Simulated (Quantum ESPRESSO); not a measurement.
# Bands by layer and vacuum level of bilayer T-PtS2, part 4 of 8

Aim: the bands that angle-resolved photoemission would see on bilayer T-PtS2, and the vacuum level. Spin–orbit coupling is left out of the bands unless a step names it.

Quantum ESPRESSO 7.5; DFT, PBE, plane waves, ultrasoft GBRV pseudopotentials, scalar-relativistic.

So far, gap on the k-mesh (eV): step 2 (the crystal that the slab is cut from: self-consistent run) 0.837.

### Step 5. Relaxation

System of this step: PtS2. The cell holds 6 atoms: 4 S and 2 Pt. Its edges and angles: a = 3.543 Å, b = 3.543 Å, c = 22.326 Å, α = 90.0°, β = 90.0°, γ = 120.0°. It derives from PtS2. How the cell was made: sheets cut from a layered crystal; 2 sheets. Regions: L1, 1 atom (1 S); L2, 1 atom (1 Pt); L3, 1 atom (1 S); mid, 1 atom (1 S); rest, 2 atoms (1 Pt and 1 S). Vacuum lies along c.

The cut or typed positions aren't at rest, and spectra shift with geometry, so the relaxation comes first. A dispersion term is on, which sets the spacing of the sheets.

The input, relax.in:

```
&control
  calculation = 'vc-relax'
  prefix = 'pes'
  outdir = './tmp'
  pseudo_dir = './pp'
  tprnfor = .true.
  nstep = 45
  forc_conv_thr = 0.00117
/
&system
  ibrav = 0
  nat = 6
  ntyp = 2
  ecutwfc = 40.0
  ecutrho = 200.0
  occupations = 'smearing'
  nbnd = 36
  smearing = 'fd'
  degauss = 0.00147
  vdw_corr = 'dft-d3'
  dftd3_version = 4
/
&electrons
  conv_thr = 6e-09
  mixing_beta = 0.3
  electron_maxstep = 120
  mixing_mode = 'local-TF'
/
&ions
/
&cell
  cell_dofree = '2Dxy'
/
ATOMIC_SPECIES
S 32.0600 s_pbe_v1.4.uspp.F.UPF
Pt 195.0840 pt_pbe_v1.4.uspp.F.UPF
CELL_PARAMETERS angstrom
 3.543200000 0.000000000 0.000000000
 -1.771600000 3.068501211 0.000000000
 0.000000000 0.000000000 22.326415200
ATOMIC_POSITIONS crystal
S 0.333333333 0.666666667 0.664075046
Pt 0.000000000 0.000000000 0.612843911
S 0.666666667 0.333333333 0.561612775
S 0.333333333 0.666666667 0.438387225
Pt 0.000000000 0.000000000 0.387156089
S 0.666666667 0.333333333 0.335924954
K_POINTS automatic
6 6 1 0 0 0
```

Run with:

```console
$ OMP_NUM_THREADS=1 mpirun -n 8 pw.x -nk 4 -in relax.in > relax.out
```

The program printed:

```text
[banner, memory and clock lines left out]
Program PWSCF v.7.5 starts

          URL

     Message from routine setup:
     using ibrav=0 with symmetry is DISCOURAGED, use correct ibrav instead

     bravais-lattice index     =            0
     lattice parameter (alat)  =       6.6957  a.u.
     unit-cell volume          =    1638.0893 (a.u.)^3
     number of atoms/cell      =            6
     number of atomic types    =            2
     number of electrons       =        56.00
     number of Kohn-Sham states=           36
     kinetic-energy cutoff     =      40.0000  Ry
     charge density cutoff     =     200.0000  Ry
     scf convergence threshold =      6.0E-09
     mixing beta               =       0.3000
     number of iterations used =            8  local-TF  mixing
     energy convergence thresh.=      1.0E-04
     force convergence thresh. =      1.2E-03
     press convergence thresh. =      5.0E-01
     Exchange-correlation=  SLA  PW   PBX  PBC
                           (   1   4   3   4   0   0   0)
     nstep                     =           45

     celldm(1)=   6.695678  celldm(2)=   0.000000  celldm(3)=   0.000000
     celldm(4)=   0.000000  celldm(5)=   0.000000  celldm(6)=   0.000000

     crystal axes: (cart. coord. in units of alat)
               a(1) = (   1.000000   0.000000   0.000000 )
               a(2) = (  -0.500000   0.866025   0.000000 )
               a(3) = (   0.000000   0.000000   6.301201 )

     reciprocal axes: (cart. coord. in units 2 pi/alat)
               b(1) = (  1.000000  0.577350 -0.000000 )
               b(2) = (  0.000000  1.154701  0.000000 )
               b(3) = (  0.000000 -0.000000  0.158700 )

     PseudoPot. # 1 for S  read from file:
     ./pp/s_pbe_v1.4.uspp.F.UPF
     Pseudo is Ultrasoft + core correction, Zval =  6.0
     Generated by new atomic code, or converted to UPF format
     Using radial grid of  907 points,  6 beta functions with:
                l(1) =   0
                l(2) =   0
                l(3) =   1
                l(4) =   1
                l(5) =   2
                l(6) =   2
     Q(r) pseudized with  8 coefficients,  rinner =    1.300   1.300   1.300
                                                       1.300   1.300

     PseudoPot. # 2 for Pt read from file:
     ./pp/pt_pbe_v1.4.uspp.F.UPF
     Pseudo is Ultrasoft + core correction, Zval = 16.0
     Generated by new atomic code, or converted to UPF format
     Using radial grid of  985 points,  6 beta functions with:
                l(1) =   0
                l(2) =   0
                l(3) =   1
                l(4) =   1
                l(5) =   2
                l(6) =   2
     Q(r) pseudized with  8 coefficients,  rinner =    1.300   1.300   1.300
                                                       1.300   1.300

     atomic species   valence    mass     pseudopotential
     S                 6.00    32.06000     S ( 1.00)
     Pt               16.00   195.08400     Pt( 1.00)

     12 Sym. Ops., with inversion, found

   Cartesian axes

     site n.     atom                  positions (alat units)
         1        S      tau(   1) = (  -0.0000000   0.5773503   4.1844703  )
         2        Pt     tau(   2) = (   0.0000000   0.0000000   3.8616526  )
         3        S      tau(   3) = (   0.5000000   0.2886751   3.5388350  )
         4        S      tau(   4) = (  -0.0000000   0.5773503   2.7623660  )
         5        Pt     tau(   5) = (   0.0000000   0.0000000   2.4395483  )
         6        S      tau(   6) = (   0.5000000   0.2886751   2.1167306  )

     DFT-D3 Dispersion Correction (3-body terms):
       Reference C6 values for interpolation:

         atom   Coordination number   C6
         S          0.000           268.01
         S          0.995           261.99
         S          1.990           251.62
         Pt         0.000           782.29
         Pt         1.919           692.72
         Pt         6.667           673.75

       Values used:

         atom   Coordination number  R0_AB[au]  C6      C8
         S          3.501            3.128    251.62  12327.25
         Pt         6.329            3.168    673.75  70061.90
         S          3.622            3.128    251.62  12327.25
         S          3.622            3.128    251.62  12327.25
         Pt         6.329            3.168    673.75  70061.90
         S          3.501            3.128    251.62  12327.25

         Molecular C6 ( Ry / a.u.^6 ) =     13291.14

     number of k points=     7  Fermi-Dirac smearing, width (Ry)=  0.0015
                       cart. coord. in units 2pi/alat
        k(    1) = (   0.0000000   0.0000000   0.0000000), wk =   0.0555556
        k(    2) = (   0.0000000   0.1924501   0.0000000), wk =   0.3333333
        k(    3) = (   0.0000000   0.3849002   0.0000000), wk =   0.3333333
        k(    4) = (   0.0000000  -0.5773503   0.0000000), wk =   0.1666667
        k(    5) = (   0.1666667   0.2886751   0.0000000), wk =   0.3333333
        k(    6) = (   0.1666667   0.4811252   0.0000000), wk =   0.6666667
        k(    7) = (   0.3333333   0.5773503   0.0000000), wk =   0.1111111

     Dense  grid:    77997 G-vectors     FFT dimensions: (  32,  32, 192)

     Smooth grid:    56047 G-vectors     FFT dimensions: (  27,  27, 180)

     Initial potential from superposition of free atoms

     starting charge      54.9998, renormalised to      56.0000

     negative rho (up, down):  3.640E-01 0.000E+00
     Starting wfcs are   40 randomized atomic wfcs

     per-process dynamical memory:    68.2 Mb

     Self-consistent Calculation

     iteration #  1     ecut=    40.00 Ry     beta= 0.30
     Davidson diagonalization with overlap
     ethr =  1.00E-02,  avg # of iterations =  5.7

     negative rho (up, down):  3.409E-01 0.000E+00

     total energy              =    -518.34452576 Ry
     estimated scf accuracy    <       4.24903449 Ry

     iteration #  2     ecut=    40.00 Ry     beta= 0.30
     Davidson diagonalization with overlap
     ethr =  7.59E-03,  avg # of iterations =  1.0

     negative rho (up, down):  3.154E-01 0.000E+00

     total energy              =    -517.60204981 Ry
     estimated scf accuracy    <       1.95195752 Ry

     iteration #  3     ecut=    40.00 Ry     beta= 0.30
     Davidson diagonalization with overlap
     ethr =  3.49E-03,  avg # of iterations =  2.0

     negative rho (up, down):  3.398E-01 0.000E+00

     total energy              =    -518.03575709 Ry
     estimated scf accuracy    <       0.11287444 Ry

     iteration #  4     ecut=    40.00 Ry     beta= 0.30
     Davidson diagonalization with overlap
[...]
5        Pt     tau(   5) = (   0.0000000   0.0000000   2.4451849  )
         6        S      tau(   6) = (   0.5005163   0.2889732   2.0928341  )

     DFT-D3 Dispersion Correction (3-body terms):
       Reference C6 values for interpolation:

         atom   Coordination number   C6
         S          0.000           268.01
         S          0.995           261.99
         S          1.990           251.62
         Pt         0.000           782.29
         Pt         1.919           692.72
         Pt         6.667           673.75

       Values used:

         atom   Coordination number  R0_AB[au]  C6      C8
         S          3.271            3.128    251.62  12327.25
         Pt         6.242            3.168    673.75  70061.90
         S          3.492            3.128    251.62  12327.25
         S          3.492            3.128    251.62  12327.25
         Pt         6.242            3.168    673.75  70061.90
         S          3.271            3.128    251.62  12327.25

         Molecular C6 ( Ry / a.u.^6 ) =     13291.14

     number of k points=     7  Fermi-Dirac smearing, width (Ry)=  0.0015
                       cart. coord. in units 2pi/alat
        k(    1) = (   0.0000000   0.0000000   0.0000000), wk =   0.0555556
        k(    2) = (   0.0000000   0.1922516   0.0000000), wk =   0.3333333
        k(    3) = (   0.0000000   0.3845032   0.0000000), wk =   0.3333333
        k(    4) = (  -0.0000000  -0.5767548   0.0000000), wk =   0.1666667
        k(    5) = (   0.1664948   0.2883774   0.0000000), wk =   0.3333333
        k(    6) = (   0.1664948   0.4806290   0.0000000), wk =   0.6666667
        k(    7) = (   0.3329895   0.5767548   0.0000000), wk =   0.1111111

     Dense  grid:    78177 G-vectors     FFT dimensions: (  32,  32, 192)

     Smooth grid:    56239 G-vectors     FFT dimensions: (  27,  27, 180)

     Initial potential from superposition of free atoms

     starting charge      54.9998, renormalised to      56.0000

[...]
Starting wfcs are   40 randomized atomic wfcs

     per-process dynamical memory:    71.5 Mb

     Self-consistent Calculation

[...]
c_bands:  2 eigenvalues not converged
     c_bands:  3 eigenvalues not converged
[...]
total energy              =    -518.08374158 Ry
[...]
iteration # 12     ecut=    40.00 Ry     beta= 0.30
     Davidson diagonalization with overlap
     ethr =  4.38E-08,  avg # of iterations =  4.9

[...]
total energy              =    -518.08373855 Ry
     estimated scf accuracy    <       0.00001019 Ry

     iteration # 13     ecut=    40.00 Ry     beta= 0.30
     Davidson diagonalization with overlap
     ethr =  1.82E-08,  avg # of iterations =  2.0

[...]
total energy              =    -518.08374007 Ry
     estimated scf accuracy    <       0.00000019 Ry

     iteration # 14     ecut=    40.00 Ry     beta= 0.30
     Davidson diagonalization with overlap
     ethr =  3.36E-10,  avg # of iterations =  3.1

     negative rho (up, down):  3.444E-01 0.000E+00

     total energy              =    -518.08374019 Ry
     estimated scf accuracy    <       0.00000008 Ry

     iteration # 15     ecut=    40.00 Ry     beta= 0.30
     Davidson diagonalization with overlap
     ethr =  1.36E-10,  avg # of iterations =  2.0

     negative rho (up, down):  3.444E-01 0.000E+00

     total energy              =    -518.08374021 Ry
     estimated scf accuracy    <       0.00000001 Ry

     iteration # 16     ecut=    40.00 Ry     beta= 0.30
     Davidson diagonalization with overlap
     ethr =  1.87E-11,  avg # of iterations =  2.3

     negative rho (up, down):  3.444E-01 0.000E+00

     total energy              =    -518.08374021 Ry
     estimated scf accuracy    <          2.5E-09 Ry

     iteration # 17     ecut=    40.00 Ry     beta= 0.30
     Davidson diagonalization with overlap
     ethr =  4.44E-12,  avg # of iterations =  2.6

     negative rho (up, down):  3.444E-01 0.000E+00

     total energy              =    -518.08374021 Ry
     estimated scf accuracy    <          2.7E-10 Ry

     iteration # 18     ecut=    40.00 Ry     beta= 0.30
     Davidson diagonalization with overlap
     ethr =  4.82E-13,  avg # of iterations =  4.3

     negative rho (up, down):  3.444E-01 0.000E+00

     total energy              =    -518.08374021 Ry
     estimated scf accuracy    <          1.9E-10 Ry

     iteration # 19     ecut=    40.00 Ry     beta= 0.30
     Davidson diagonalization with overlap
     ethr =  3.42E-13,  avg # of iterations =  2.0

     negative rho (up, down):  3.444E-01 0.000E+00

     End of self-consistent calculation

          k = 0.0000 0.0000 0.0000 (  7021 PWs)   bands (ev):

[...]
6.4033   6.4862   6.8979   7.1691

          k = 0.0000 0.1923 0.0000 (  7024 PWs)   bands (ev):

[...]
6.9598   7.1446   7.6070   7.8832

          k = 0.0000 0.3845 0.0000 (  7012 PWs)   bands (ev):

[...]
6.7669   6.9108   8.1163   8.3220

          k =-0.0000-0.5768 0.0000 (  7050 PWs)   bands (ev):

[...]
6.5425   6.7463   7.5093   7.9965

          k = 0.1665 0.2884 0.0000 (  7005 PWs)   bands (ev):

[...]
7.7106   7.9359   7.9680   7.9814

          k = 0.1665 0.4806 0.0000 (  7002 PWs)   bands (ev):

   -51.8910 -51.8910 -51.8804 -51.8804 -51.7889 -51.7889 -11.6076 -11.4376
   -11.1842 -11.1201  -5.0537  -4.9346  -4.3036  -4.1383  -3.5206  -3.3607
    -2.8567  -2.6867  -2.5522  -2.4947  -1.1864  -1.1259  -1.1029  -0.9719
    -0.5360  -0.2100   0.2960   0.7431   2.9269   3.2829   3.5927   3.8192
     7.2501   7.4397   8.5755   9.1708

          k = 0.3330 0.5768 0.0000 (  6999 PWs)   bands (ev):

   -51.8875 -51.8875 -51.8873 -51.8873 -51.7885 -51.7885 -11.3006 -11.3006
   -11.1224 -11.1224  -4.5997  -4.3864  -4.3864  -4.3304  -4.1807  -4.1807
    -2.5751  -2.5751  -2.4794  -2.4794  -1.6562  -1.5328  -1.5269  -1.0688
     0.0514   0.0514   0.3512   0.3512   2.8277   2.8277   3.5617   3.5617
     7.3063   8.2972   9.7933   9.7933

     the Fermi energy is     2.2325 ev

!    total energy              =    -518.08374021 Ry
     estimated scf accuracy    <          5.9E-11 Ry
     smearing contrib. (-TS)   =      -0.00000000 Ry
     internal energy E=F+TS    =    -518.08374021 Ry

     The total energy is F=E-TS. E is the sum of the following terms:
     one-electron contribution =   -2610.42299911 Ry
     hartree contribution      =    1316.99040687 Ry
     xc contribution           =    -147.49416862 Ry
     ewald contribution        =     922.98914117 Ry
     DFT-D3 Dispersion         =      -0.14612052 Ry

     convergence has been achieved in  19 iterations

     negative rho (up, down):  3.444E-01 0.000E+00

     Forces acting on atoms (cartesian axes, Ry/au):

     atom    1 type  1   force =    -0.00000000   -0.00000000   -0.00083838
     atom    2 type  2   force =    -0.00000000   -0.00000000   -0.00091268
     atom    3 type  1   force =    -0.00000000    0.00000000   -0.00088250
     atom    4 type  1   force =     0.00000000   -0.00000000    0.00088250
     atom    5 type  2   force =     0.00000000    0.00000000    0.00091268
     atom    6 type  1   force =     0.00000000   -0.00000000    0.00083838

     Total force =     0.002152     Total SCF correction =     0.000012

     Computing stress (Cartesian axis) and pressure

     negative rho (up, down):  3.444E-01 0.000E+00
          total   stress  (Ry/bohr**3)                   (kbar)     P=       -0.98
   0.00000323   0.00000000   0.00000000            0.47        0.00        0.00
  -0.00000000   0.00000323   0.00000000           -0.00        0.47        0.00
   0.00000000   0.00000000  -0.00002640            0.00        0.00       -3.88

     XML data file, charge density, pseudopotentials, collected wavefunctions

                                        0.00s GPU  (    1092 calls)
```

Wall time 3.4 min (8 MPI ranks of Arm Neoverse N1, shared host); 27 min of CPU time.

The steps of the relaxation:

| step | energy less that of the first step (eV) | largest force (eV/Å) | volume (Å³) |
| --- | --- | --- | --- |
| 1 | 0.0000 | 1.3544 | 242.74 |
| 2 | -0.1564 | 0.7335 | 245.77 |
| 3 | -0.2195 | 0.2328 | 248.14 |
| 4 | -0.2257 | 0.1294 | 247.96 |
| 5 | -0.2319 | 0.0499 | 247.13 |
| 6 | -0.2391 | 0.0721 | 245.31 |
| 7 | -0.2419 | 0.0675 | 243.64 |
| 8 | -0.2423 | 0.0400 | 243.29 |
| 9 | -0.2424 | 0.0234 | 243.24 |
| 10 | -0.2429 | 0.0235 | 243.24 |

| cell as run | before | after | change |
| --- | --- | --- | --- |
| a (Å) | 3.543 | 3.547 | +0.1 % |
| b (Å) | 3.543 | 3.547 | +0.1 % |

The atoms that moved most (Å, along periodic axes as changes of fractional coordinates times the final cell, across vacuum about the mean position):

| atom | dx | dy | dz | length |
| --- | --- | --- | --- | --- |
| S3 | 0.000 | 0.000 | -0.099 | 0.099 |
| S4 | 0.000 | 0.000 | 0.099 | 0.099 |
| S1 | 0.000 | 0.000 | 0.085 | 0.085 |
| S6 | 0.000 | 0.000 | -0.085 | 0.085 |
| Pt5 | 0.000 | 0.000 | 0.020 | 0.020 |
| Pt2 | 0.000 | 0.000 | -0.020 | 0.020 |

A gap read on the k-mesh alone can miss the band edges.

Numbers from this step:

| Property | Result |
| --- | --- |
| free energy | -7048.8884 eV |
| Fermi energy | 2.232 eV |
| pressure | -0.098 GPa |
| gap on the k-mesh | 1.242 eV |

The relaxation ends with a largest force of 0.023 eV/Å.

(Part 4 of 8 ends here.)

[Logs are printed without paths, hosts, clocks, repeated set-up lines and the standing remarks that a program may print on its own settings, such as how far it seeks lower states.]

[Hosts, paths, dates, database ids (printed as entryN), source tags and the programs' standing remarks are cut or masked in the printed files.]

[Maps of the electrostatic potential energy from the unnamed code leave out the sawtooth potential of an applied field or a dipole correction, so their vacuum need not be flat; work functions include it.]
